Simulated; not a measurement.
# How the smearing shapes the phonons of ZnNi (Pm-3m)

Does ZnNi (Pm-3m) have a Kohn anomaly or a soft branch that a wide smearing hides? The first relaxation steps of the session are not shown, so no cell shown is the starting entry, unless a step says so.

Main program and level: unnamed code; DFT PBEsol, scalar-relativistic, plane waves, PAW.

## Step 1: The cell after earlier relaxation steps

Symmetry: Pm-3m, No. 221, cubic system. The conventional cell has a = 2.842 Å, b = 2.842 Å, c = 2.842 Å, α = 90.00°, β = 90.00°, γ = 90.00°. Nearest to Zn lie 8 Ni at 2.46 Å. Nearest to Ni lie 8 Zn at 2.46 Å. Farther neighbours are not listed.

## Step 2: Relaxing cell and atoms

The structure is brought to rest under this functional. Earlier relaxation steps are not shown.

input.yaml reads:

```yaml
crystal:
  lattice:
    - [2.8416443473, 0.0, 0.0]
    - [0.0, 2.8416443473, 0.0]
    - [0.0, 0.0, 2.8416443473]
  atoms:
    - { symbol: Zn, position: [0.5, 0.5, 0.5] }
    - { symbol: Ni, position: [0.0, 0.0, 0.0] }
kpoints:
  mp_grid: { grid: [10, 10, 10] }
hamiltonian:
  xc: pbesol
scf:
  occupations: { method: gaussian, width: 0.1 }
output:
  forces: true
  stress: true
  eigenvalues: true
  write_density: true
  write_potential: true
  elf: true
  volumetric_format: npy
relax:
  adjacent_minimum: "off"
  f_tol: 0.005
  max_steps: 80
  cell: { stress_tol: 0.05 }
```

Run with:

```bash
dft run input.yaml --threads 4 --pin off --max-ram 8192MiB --backend cpu --events-out ev --progress --plain --runs-dir out
```

Numbers of over 12 decimals in the logs are rounded to 6 here.

Output:

```text
[the first part of the log is left out]
  E_xc         = -222.181993
  E_vxc        = -164.452420  (∫ρ·V_xc dr)
  E_paw        = -3385.805006  (= ΣΔE_a)
  E_vpaw       = -920.198966  (= ΣTr[D̂ρ^β])
  E_aug_tail   = -0.000046  (compensation charges beyond the density's cutoff)
  E_ewald      = -4242.466491
  E_core_change = 0.994644  (= ΣΔE_core)
  E_smearing   = -0.004950  (= −TS)
  E_closure    = -0.000000  (closes the sum)
  Σ components = -9086.406938   (vs F -9086.406938, Δ=0.00e0)
--- Forces (eV/Å), atoms counted from 1 ---
  atom   1  Zn     0.00000000    -0.00000000     0.00000000
  atom   2  Ni     0.00000000    -0.00000000     0.00000000
  max |Σ_I F_I| component: 7.56e-30 eV/Å
--- Stress (GPa, compression-positive) ---
       -0.036811       0.000000       0.000000
        0.000000      -0.036811       0.000000
       -0.000000       0.000000      -0.036811
  P = ⅓ Tr σ = -0.0368 GPa (-0.368 kbar)
--- Band table (eV; the first three rows and the last of 56) ---
  k-point 0: bands = ["-86.8041", "-47.3534", "-47.3534", "-47.3534", "5.3599", "8.1610", "8.1610", "9.0491", "9.0491", "9.0491", "13.5874", "13.5874", "14.9211", "14.9211", "14.9211", "23.2227", "23.2227", "23.2227", "28.8196"]
  k-point 1: bands = ["-86.8040", "-47.3560", "-47.3532", "-47.3532", "5.5559", "8.1880", "8.2087", "9.0297", "9.0297", "9.0588", "13.5725", "13.5979", "14.8242", "14.8242", "14.9117", "21.7450", "23.5522", "23.5522", "28.8950"]
  k-point 2: bands = ["-86.8035", "-47.3629", "-47.3527", "-47.3527", "6.1282", "8.2600", "8.3450", "8.9790", "8.9790", "9.0841", "13.5324", "13.5705", "14.5897", "14.5897", "14.8871", "19.2498", "24.4813", "24.4813", "29.1249"]
  k-point 55: bands = ["-86.7988", "-47.3756", "-47.3756", "-47.3756", "8.3353", "8.3353", "8.3353", "9.4253", "9.4253", "12.4414", "12.4414", "12.4414", "15.2682", "15.2682", "20.9470", "21.3779", "21.3779", "21.3779", "22.0026"]
--- Relaxed structure (2 steps of the walk, 2 accepted, 1 SCFs on fresh bases) ---
  F+E_penalty+E_count = -9086.40693789 eV   max|allowed force component| = 3.583e-30 eV/Å   (the final SCF, on the basis selected at the relaxed cell)
  cell:  # Å, volume = 22.9405 Å³
    - [2.841414, 0, 0.0]
    - [0, 2.841414, 0.0]
    - [0.0, 0.0, 2.841414]
  atoms:
    - { symbol: Zn, position: [0.5, 0.5, 0.5] }
    - { symbol: Ni, position: [0.0, 0.0, 0] }
```

It took 1.4 s on 4 threads of Arm Neoverse V2, shared host; peak memory 0.36 GiB; 4.5 s of CPU time.

This run has no spin polarisation, although Ni can carry a moment.

Little changed from the start: no atom moved by 0.005 Å and no cell edge by 0.1 %.

Numbers from this step:

- pressure: -0.03681 GPa
- volume per atom: 11.47 Å³
- metallic on mesh: yes
- gap on the k-mesh: 0 eV

Electrostatic potential energy in the ac plane at fractional y = 0.000, with atoms of Ni within 0.2 Å of it. With pseudopotentials it is smooth inside the atoms' cores, unlike the true potential.

Ten even steps from '0' (-56 eV) to '9' (17 eV):
```
001369999996310
012579999997521
335789999998753
667899999999876
899999999999999
999999999999999
999999999999999
999999999999999
999999999999999
899999999999999
667899999999876
335789999998753
012579999997521
001369999996310
000368999986300
```
Columns run along a (2.8 Å; values clipped at the 3rd and 97th percentile), rows up along c (2.8 Å). Atoms in or near the plane, at fractional coordinates: Ni at (0.00, 0.00).

ELF in the ac plane at fractional y = 0.000, with atoms of Ni within 0.2 Å of it. It is the smooth field of the valence electrons, not physical close to the nuclei.

Values, 15 rows by 15 columns:
```
0.64 0.57 0.42 0.29 0.20 0.16 0.20 0.29 0.29 0.20 0.16 0.20 0.29 0.42 0.57
0.46 0.42 0.35 0.26 0.19 0.17 0.22 0.30 0.30 0.22 0.17 0.19 0.26 0.35 0.42
0.31 0.29 0.26 0.21 0.17 0.19 0.26 0.31 0.31 0.26 0.19 0.17 0.21 0.26 0.29
0.21 0.20 0.19 0.17 0.18 0.23 0.29 0.31 0.31 0.29 0.23 0.18 0.17 0.19 0.20
0.16 0.16 0.17 0.19 0.23 0.28 0.30 0.31 0.31 0.30 0.28 0.23 0.19 0.17 0.16
0.20 0.20 0.22 0.26 0.29 0.30 0.30 0.30 0.30 0.30 0.30 0.29 0.26 0.22 0.20
0.28 0.29 0.30 0.31 0.31 0.31 0.30 0.29 0.29 0.30 0.31 0.31 0.31 0.30 0.29
0.28 0.29 0.30 0.31 0.31 0.31 0.30 0.29 0.29 0.30 0.31 0.31 0.31 0.30 0.29
0.20 0.20 0.22 0.26 0.29 0.30 0.30 0.30 0.30 0.30 0.30 0.29 0.26 0.22 0.20
0.16 0.16 0.17 0.19 0.23 0.28 0.30 0.31 0.31 0.30 0.28 0.23 0.19 0.17 0.16
0.21 0.20 0.19 0.17 0.18 0.23 0.29 0.31 0.31 0.29 0.23 0.18 0.17 0.19 0.20
0.31 0.29 0.26 0.21 0.17 0.19 0.26 0.31 0.31 0.26 0.19 0.17 0.21 0.26 0.29
0.46 0.42 0.35 0.26 0.19 0.17 0.22 0.30 0.30 0.22 0.17 0.19 0.26 0.35 0.42
0.64 0.57 0.42 0.29 0.20 0.16 0.20 0.29 0.29 0.20 0.16 0.20 0.29 0.42 0.57
0.73 0.64 0.46 0.31 0.21 0.16 0.20 0.28 0.28 0.20 0.16 0.21 0.31 0.46 0.64
```
Columns run along a (2.8 Å), rows up along c (2.8 Å). Atoms in or near the plane, at fractional coordinates: Ni at (0.00, 0.00).

Valence density in the ac plane at fractional y = 0.000, with atoms of Ni within 0.2 Å of it. It is the smooth field of the valence electrons, not physical close to the nuclei.

Values in e/Å³, 15 rows by 15 columns:
```
44 32 13  4  1  0  0  0  0  0  0  1  4 13 32
17 13  6  2  1  0  0  0  0  0  0  1  2  6 13
 5  4  2  1  0  0  0  0  0  0  0  0  1  2  4
 1  1  1  0  0  0  0  0  0  0  0  0  0  1  1
 0  0  0  0  0  0  0  0  0  0  0  0  0  0  0
 0  0  0  0  0  0  0  0  0  0  0  0  0  0  0
 0  0  0  0  0  0  0  0  0  0  0  0  0  0  0
 0  0  0  0  0  0  0  0  0  0  0  0  0  0  0
 0  0  0  0  0  0  0  0  0  0  0  0  0  0  0
 0  0  0  0  0  0  0  0  0  0  0  0  0  0  0
 1  1  1  0  0  0  0  0  0  0  0  0  0  1  1
 5  4  2  1  0  0  0  0  0  0  0  0  1  2  4
17 13  6  2  1  0  0  0  0  0  0  1  2  6 13
44 32 13  4  1  0  0  0  0  0  0  1  4 13 32
61 44 17  5  1  0  0  0  0  0  0  1  5 17 44
```
Columns run along a (2.8 Å), rows up along c (2.8 Å). Atoms in or near the plane, at fractional coordinates: Ni at (0.00, 0.00).

The largest force is now zero by symmetry and the largest stress component 0.037 GPa, small enough for phonons.

## Step 3: Phonons along a line: Fermi–Dirac smearing of 0.1 eV

Each wavevector is solved by itself, so no interpolation smooths a dip of the branch.

input.yaml reads:

```yaml
crystal:
  lattice:
    - [2.8414137075, 0.0, 0.0]
    - [0.0, 2.8414137075, 0.0]
    - [0.0, 0.0, 2.8414137075]
  atoms:
    - { symbol: Zn, position: [0.5, 0.5, 0.5] }
    - { symbol: Ni, position: [0.0, 0.0, 0.0] }
kpoints:
  mp_grid: { grid: [20, 20, 20] }
hamiltonian:
  xc: pbesol
scf:
  occupations: { method: fermi_dirac, width: 0.1 }
output:
  eigenvalues: true
phonons:
  method: dfpt
  qpoints: [[0, 0, 0], [0.0, 0.25, 0.0], [0.0, 0.5, 0.0]]
```

Output:

```text
[...]
Crystal: 2 atoms, lattice volume = 22.941 Å³
Basis set: ecut = 420 eV, 461 PW (Γ), exchange–correlation on 40×40×40 points (8 copies of the dense FFT grid, shifted against one another)
Bands: 19, of which v1, the nominal top of the filled ones, is band 15 counted from 1 (14 counted from 0)
Symmetry: 48 space group operations
k-points: 286 of 8000
[...]
SCF iter   1: F=—  HF=-9086.429169 eV  |F-HF|=—  |Δ(HF+E_count)|=         —  Δρ=2.72e-2  dr2=1.08e-1  ethr=1.77e-3  ⟨swp⟩=5.2  Hψ=23863  notcnv=0
[...]
SCF iter   9: F=-9086.414985 eV  HF=-9086.414985 eV  |F-HF|=0.00e0  |Δ(HF+E_count)|=  1.82e-12  Δρ=1.24e-8  dr2=1.27e-14  ethr=1.00e-12  ⟨swp⟩=5.0  Hψ=22507  notcnv=0
SCF 1 converged in 9 iterations: F = -9086.414985 eV  dr2 = 1.27e-14
[...]
NSCF: frozen V_eff on 286 k-points
WARN: eigensolver did not converge (k=65): 1 band(s) unlocked after 20 sweeps at ethr=1.18e-12 eV (storage-precision floor; scheduled 1.00e-12 eV) (lowest unlocked band 18, counted from 0; max residual 8.69e-6 eV among the unlocked bands, 8.69e-6 eV over every band; other slots of this pass that fall short are told together in one closing line; warning suppressed until the next SCF loop or pass starts)
WARN: eigensolver did not converge in 3 slots of this pass, the one above among them; of largest residual over every band (k=167): 1 band(s) unlocked (lowest unlocked band 18, counted from 0; max residual 1.14e-4 eV among the unlocked bands, 1.14e-4 eV over every band); of lowest unlocked band (k=65): band 18
[...]
DFPT response loops at q = (0, 0, 0) (fractional): preconditioner auto → Kerker (q_TF=auto, 2.853 Å⁻¹) (partly filled bands, converged f_vac=0.000); β = 1.00, the filter's whole step (`scf.mixing.beta` (0.50) is not read by the response loops under this deck's `scf.mixing.preconditioner`; to damp them name `kerker` or `kerker_dos`, under which they read `scf.mixing.beta`, and type it under 1.00, their step now; both keys bind the ground state too); Broyden in place of MSR1
[...]
SCF converged after 9 iterations
Free energy (F): -9086.414985 eV
[...]
Internal energy: -9086.379954 eV  (E = F + TS)
E sigma→0 (E₀):  -9086.397470 eV
Entropy (-TS):   -0.035031 eV (-17.516 meV/atom)
Fermi energy:    15.878797 eV
[...]
--- Band table (eV; the first three rows and the last of 286) ---
  k-point 0: bands = [... 11 lower, 13.5839, 14.9154, 14.9154, 14.9154, 23.2225, 23.2225, 23.2225, 28.8190]
  k-point 1: bands = [... 11 lower, 13.5873, 14.8901, 14.8901, 14.9130, 22.7793, 23.3060, 23.3060, 28.8377]
  k-point 2: bands = [... 11 lower, 13.5945, 14.8186, 14.8186, 14.9061, 21.7446, 23.5520, 23.5520, 28.8944]
  k-point 285: bands = [... 11 lower, 12.4379, 15.2639, 15.2639, 20.9477, 21.3771, 21.3771, 21.3771, 22.0008]
--- Phonons (Γ-DFPT): 2 representative perturbations + reference (Σ response iterations 6) ---
  ASR residual: 7.104e-4 → 0.000e0 eV/Å²; symmetrization residual: 1.286e-6 eV/Å²
  ASR residual per site (eV/Å²): 2.28e-5 7.10e-4
  Γ frequencies (cm⁻¹): 0.00 0.00 0.00 251.81 251.81 251.81
  non-analytic LO–TO correction: not included (Born effective charges unavailable; polar crystals: no LO–TO splitting at Γ)
--- Phonons (arbitrary-q DFPT): 3 explicit q-points ---
  q = [0, 0, 0] (of the zone-centre solve; hermiticity 3.57e-7, symmetrization 1.91e-12): -0.00 -0.00 0.00 251.81 251.81 251.81
  q = [0, 0.25, 0] (4 solved perturbations in 7480 linear systems a pass and spin channel, the states on 2420 of 8000 k-point pairs; hermiticity 8.32e-7, symmetrization 9.77e-13): 103.93 103.93 124.41 234.21 234.21 242.14
[...]
sum rule: each row above includes the acoustic sum rule's correction from the zone centre's row sums; it moved no ω² by more than (1.81 cm⁻¹)²
```

It took 2.1 min on 4 threads; peak memory 3.1 GiB.

Each wavevector solved by linear response. Frequency against |q| along the line:

```csv
|q| along the line (Å⁻¹),mode 1 = mode 2 (cm⁻¹),mode 3 (cm⁻¹),mode 4 (cm⁻¹),mode 5 (cm⁻¹),mode 6 (cm⁻¹)
0.000,0,0,252,252,252
0.553,104,124,234,234,242
1.106,179,190,190,203,217
```

## Step 4: Phonons along a line: Fermi–Dirac smearing of 0.25 eV

The smearing blurs the Fermi surface that screens the phonons; a Fermi–Dirac width is an electronic temperature.

input.yaml: that of step 3 with these lines changed.

```diff
@@ -13,3 +13,3 @@
 scf:
-  occupations: { method: fermi_dirac, width: 0.1 }
+  occupations: { method: fermi_dirac, width: 0.25 }
 output:
```

Wider smearing eases the sum over k-points of a metal but moves the result away from its zero-temperature value.

Output:

```text
band count auto-derived: 20 (N_el = 30.0; filled up to band 15; 19 by the electrons, moments and atoms)
[...]
Crystal: 2 atoms, lattice volume = 22.941 Å³
Basis set: ecut = 420 eV, 461 PW (Γ), exchange–correlation on 40×40×40 points (8 copies of the dense FFT grid, shifted against one another)
Bands: 20, of which v1, the nominal top of the filled ones, is band 15 counted from 1 (14 counted from 0)
Symmetry: 48 space group operations
k-points: 286 of 8000
[...]
SCF iter   1: F=—  HF=-9086.519929 eV  |F-HF|=—  |Δ(HF+E_count)|=         —  Δρ=3.06e-2  dr2=1.40e-1  ethr=1.77e-3  ⟨swp⟩=4.9  Hψ=24149  notcnv=0
[...]
SCF iter   9: F=-9086.501796 eV  HF=-9086.501796 eV  |F-HF|=0.00e0  |Δ(HF+E_count)|=  1.09e-11  Δρ=1.06e-8  dr2=7.87e-15  ethr=1.00e-12  ⟨swp⟩=5.1  Hψ=24290  notcnv=0
SCF 1 converged in 9 iterations: F = -9086.501796 eV  dr2 = 7.87e-15
[...]
SCF converged after 9 iterations
Free energy (F): -9086.501796 eV
[...]
Internal energy: -9086.286121 eV  (E = F + TS)
E sigma→0 (E₀):  -9086.393959 eV
Entropy (-TS):   -0.215674 eV (-107.837 meV/atom)
Fermi energy:    15.879523 eV
[...]
--- Band table (eV; the first three rows and the last of 286) ---
  k-point 0: bands = [... 11 lower, 13.5602, 14.8842, 14.8842, 14.8842, 23.2224, 23.2224, 23.2224, 28.8149, ... 1 higher]
  k-point 1: bands = [... 11 lower, 13.5637, 14.8590, 14.8590, 14.8818, 22.7787, 23.3058, 23.3058, 28.8337, ... 1 higher]
  k-point 2: bands = [... 11 lower, 13.5711, 14.7878, 14.7878, 14.8748, 21.7429, 23.5515, 23.5515, 28.8905, ... 1 higher]
  k-point 285: bands = [... 11 lower, 12.4182, 15.2334, 15.2334, 20.9540, 21.3743, 21.3743, 21.3743, 21.9911, ... 1 higher]
[...]
ASR residual: 4.720e-4 → 0.000e0 eV/Å²; symmetrization residual: 2.317e-6 eV/Å²
  ASR residual per site (eV/Å²): 1.90e-5 4.72e-4
  Γ frequencies (cm⁻¹): 0.00 0.00 0.00 252.33 252.33 252.33
[...]
--- Phonons (arbitrary-q DFPT): 3 explicit q-points ---
[...]
```

Elapsed: 2.2 min, on 4 threads; peak memory 3.2 GiB; 8.5 min of CPU time.

Each wavevector solved by linear response. Table of frequency by |q| along the line:

```csv
|q| along the line (Å⁻¹),mode 1 = mode 2 (cm⁻¹),mode 3 (cm⁻¹),mode 4 (cm⁻¹),mode 5 (cm⁻¹),mode 6 (cm⁻¹)
0.000,0,0,252,252,252
0.553,104,124,235,235,242
1.106,179,190,190,201,216
```

Against step 3 (now smearing width 0.25 eV), the free energy moves by -43.4 meV an atom.

(Part 1 of 2 ends here.)

[Logs are printed without paths, hosts, clocks, repeated set-up lines and the standing remarks that a program may print on its own settings, such as how far it seeks lower states.]

[Hosts, paths, dates, database ids (printed as entryN), source tags and the programs' standing remarks are cut or masked in the printed files.]
